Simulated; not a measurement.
# HfNCl (layers cut from the bulk crystal): G0W0 under other settings

Aim: change settings of a G0W0 run on HfNCl (layers cut from the bulk crystal) and see what moves.

Program: an electronic-structure code. Level of theory: G0W0 on PBE, plane waves, PAW; PAW set soft_1. Results are calculated unless marked as measured.

This is a report of a sequence of runs, with most program output left out.

In doubt: GW ran without a cut-off Coulomb interaction for the vacuum (step 4), so the values of those runs are not to be relied on.

**1. The structure**

The cell holds 6 atoms: 2 Cl, 2 Hf and 2 N. Cell: a = 3.575 Å, b = 3.575 Å, c = 35.700 Å, α = 90.0°, β = 90.0°, γ = 120.0°. It derives from HfNCl. Vacuum lies along c.

As a file:

```cif
data_structure
_symmetry_space_group_name_H-M 'P 1'
_symmetry_Int_Tables_number 1
_cell_length_a 3.5746
_cell_length_b 3.5746
_cell_length_c 35.7000
_cell_angle_alpha 90.000
_cell_angle_beta 90.000
_cell_angle_gamma 120.000
_cell_volume 395.04
loop_
_atom_site_label
_atom_site_type_symbol
_atom_site_fract_x
_atom_site_fract_y
_atom_site_fract_z
_atom_site_occupancy
Cl1 Cl 0.60860 0.39140 0.41261 1
Hf2 Hf 0.94193 0.05807 0.46340 1
N3 N 0.27527 0.72473 0.47593 1
N4 N 0.94193 0.05807 0.52407 1
Hf5 Hf 0.27527 0.72473 0.53660 1
Cl6 Cl 0.60860 0.39140 0.58739 1
```

The structure was relaxed with PBE-D3(BJ). The runs that relaxed it are not among those shown. Spin-orbit coupling is left out unless a step names it. The Coulomb interaction is cut off across the vacuum.

**2. The base run: 3×3×1 mesh, 218 empty bands, screening to 39 eV, PAW set soft_1 files**

G0W0 replaces the xc potential by the self-energy, built once from these orbitals. Only a window of levels is corrected, while the sums run over the empty bands that the input names. This step takes PAW set soft_1 files.

Contents of input.yaml:

```yaml
crystal:
  lattice:
    - [3.5745666342, 0.0, 0.0]
    - [-1.7872833171, 3.0956655128, 0.0]
    - [0.0, 0.0, 35.7]
  atoms:
    - { symbol: Cl, position: [0.6085988833, 0.3914011167, 0.4126051116] }
    - { symbol: Hf, position: [0.9419322167, 0.0580677833, 0.4633982481] }
    - { symbol: "N", position: [0.27526555, 0.72473445, 0.4759285467] }
    - { symbol: "N", position: [0.9419322167, 0.0580677833, 0.5240714533] }
    - { symbol: Hf, position: [0.27526555, 0.72473445, 0.5366017519] }
    - { symbol: Cl, position: [0.6085988833, 0.3914011167, 0.5873948884] }
  periodic: [true, true, false]
kpoints:
  mp_grid: { grid: [3, 3, 1] }
hamiltonian:
  xc: pbe
  pseudopotentials: { kind: paw, paw: { folder: soft_1 } }
scf:
  occupations: { method: fixed }
gw:
  n_empty_bands: 218
  ecut_chi: 39.0
  qp_bands: [v2, c2]
  qp_kpoints: band_edges
  screening: { model: contour_deformation }
```

Command:

```bash
$ dft run input.yaml --threads 4 --pin off --max-ram 17510MiB --backend cpu --events-out ev --progress --plain --runs-dir out
```

Wall time 13 s (4 threads of Arm Neoverse V2, shared host); peak memory 1.2 GiB; 49 s of CPU time.

This step gave:

| Quantity | Value |
| --- | --- |
| bands summed | 256 |
| plane waves in the screening matrix | 211 |
| q-points in the mesh | 9 |
| G0W0 gap on the mesh | 3.626 eV |
| k of the valence top | 0, 0, 0 |
| k of the conduction bottom | 0.3333, 0.3333, 0 |
| starting gap on the mesh | 2.381 eV |
| Z at the valence top | 0.7820 |
| Z at the conduction bottom | 0.8062 |
| least direct G0W0 gap on the computed points | 3.763 eV |

The gap on the mesh goes from 2.38 eV to 3.63 eV, a correction of +1.25 eV. Between the two edge states, bare exchange in place of the xc potential would open the gap by 7.62 eV, and correlation takes back 6.38 eV.

**3. Variant: taller cell**

The cell differs from the one that the last finished run ended in (c 35.700 → 47.700 Å).

Contents of input.yaml:

```yaml
crystal:
  lattice:
    - [3.5745666342, 0.0, 0.0]
    - [-1.7872833171, 3.0956655128, 0.0]
    - [0.0, 0.0, 47.7]
  atoms:
    - { symbol: Cl, position: [0.6085988833, 0.3914011167, 0.4345912471] }
    - { symbol: Hf, position: [0.9419322167, 0.0580677833, 0.472606236] }
    - { symbol: "N", position: [0.27526555, 0.72473445, 0.4819842582] }
    - { symbol: "N", position: [0.9419322167, 0.0580677833, 0.5180157418] }
    - { symbol: Hf, position: [0.27526555, 0.72473445, 0.527393764] }
    - { symbol: Cl, position: [0.6085988833, 0.3914011167, 0.5654087529] }
  periodic: [true, true, false]
kpoints:
  mp_grid: { grid: [3, 3, 1] }
hamiltonian:
  xc: pbe
  pseudopotentials: { kind: paw, paw: { folder: soft_1 } }
scf:
  occupations: { method: fixed }
gw:
  n_empty_bands: 291
  ecut_chi: 39.0
  qp_bands: [v2, c2]
  qp_kpoints: band_edges
  screening: { model: contour_deformation }
```

Run time: 29 s. Hardware: 4 threads; peak memory 1.8 GiB.

The G0W0 gap on the mesh is 3.624 eV.

Against the base:

| setting | base | variant |
| --- | --- | --- |
| empty bands | 218 | 291 |
| cell height (Å) | 35.7 | 47.7 |

| quantity | variant | base |
| --- | --- | --- |
| starting gap on the mesh | 2.381 | 2.381 |
| G0W0 gap on the mesh | 3.624 | 3.626 |
| least direct G0W0 gap on the computed points | 3.760 | 3.763 |
| Z at the valence top | 0.782 | 0.782 |
| Z at the conduction bottom | 0.806 | 0.806 |

**4. Variant: repeated sheets, Coulomb interaction not cut**

The cell differs from the one that the last finished run ended in (c 47.700 → 30.200 Å).

Contents of input.yaml:

```yaml
crystal:
  lattice:
    - [3.5745666342, 0.0, 0.0]
    - [-1.7872833171, 3.0956655128, 0.0]
    - [0.0, 0.0, 30.2]
  atoms:
    - { symbol: Cl, position: [0.6085988833, 0.3914011167, 0.396688824] }
    - { symbol: Hf, position: [0.9419322167, 0.0580677833, 0.4567323661] }
    - { symbol: "N", position: [0.27526555, 0.72473445, 0.4715446728] }
    - { symbol: "N", position: [0.9419322167, 0.0580677833, 0.5284553272] }
    - { symbol: Hf, position: [0.27526555, 0.72473445, 0.5432676339] }
    - { symbol: Cl, position: [0.6085988833, 0.3914011167, 0.603311176] }
  periodic: [true, true, true]
kpoints:
  mp_grid: { grid: [3, 3, 1] }
hamiltonian:
  xc: pbe
  pseudopotentials: { kind: paw, paw: { folder: soft_1 } }
scf:
  occupations: { method: fixed }
gw:
  n_empty_bands: 184
  ecut_chi: 39.0
  qp_bands: [v2, c2]
  qp_kpoints: band_edges
  screening: { model: contour_deformation }
```

Run time: 11 s. Hardware: 4 threads; peak memory 1 GiB.

Against the base:

| setting | base | variant |
| --- | --- | --- |
| empty bands | 218 | 184 |
| cell height (Å) | 35.7 | 30.2 |
| Coulomb cut-off | across the vacuum | none |

| quantity | variant | base |
| --- | --- | --- |
| starting gap on the mesh | 2.381 | 2.381 |
| G0W0 gap on the mesh | 3.627 | 3.626 |
| least direct G0W0 gap on the computed points | 3.722 | 3.763 |
| Z at the valence top | 0.781 | 0.782 |
| Z at the conduction bottom | 0.805 | 0.806 |

**5. Results**

```
base                                         : 3.63 eV, 13 s
taller cell                                  : 3.62 eV, 29 s
repeated sheets, Coulomb interaction not cut : 3.63 eV, 11 s
```

Taller cell: the gap moves by −0.002 eV and the time by a factor of 2.2. The variant differs from the base in empty bands and cell height together, so the change can't be laid to one of them. Repeated sheets, Coulomb interaction not cut: the gap moves by +0.001 eV; such settings are too crude to quote. The variant differs from the base in empty bands, cell height and Coulomb cut-off together, so the change can't be laid to one of them. All runs here use a coarse mesh and modest cutoffs; they test settings and are not final values. Mesh or cutoff lie under what a gap needs, so these runs test behaviour and cost; their gaps are not to be quoted. The mesh in the plane is coarse for a sheet; gap and any exciton binding can still move on denser ones. The many-body steps are scalar-relativistic: spin-orbit coupling is not in them.

[Paths, hosts, dates, memory and timing lines, banners, echoed tables and standing remarks are left out of the program output.]

[Logs are printed without paths, hosts, clocks, repeated set-up lines and the standing remarks that a program may print on its own settings, such as how far it seeks lower states.]

[Runs of the session that timed out or met a known fault of the program may be left out.]

[Cells called generated may have been cut or substituted from an entry of the Crystallography Open Database or the Materials Project.]

[Hosts, paths, dates, database ids (printed as entryN), source tags and the programs' standing remarks are cut or masked in the printed files.]
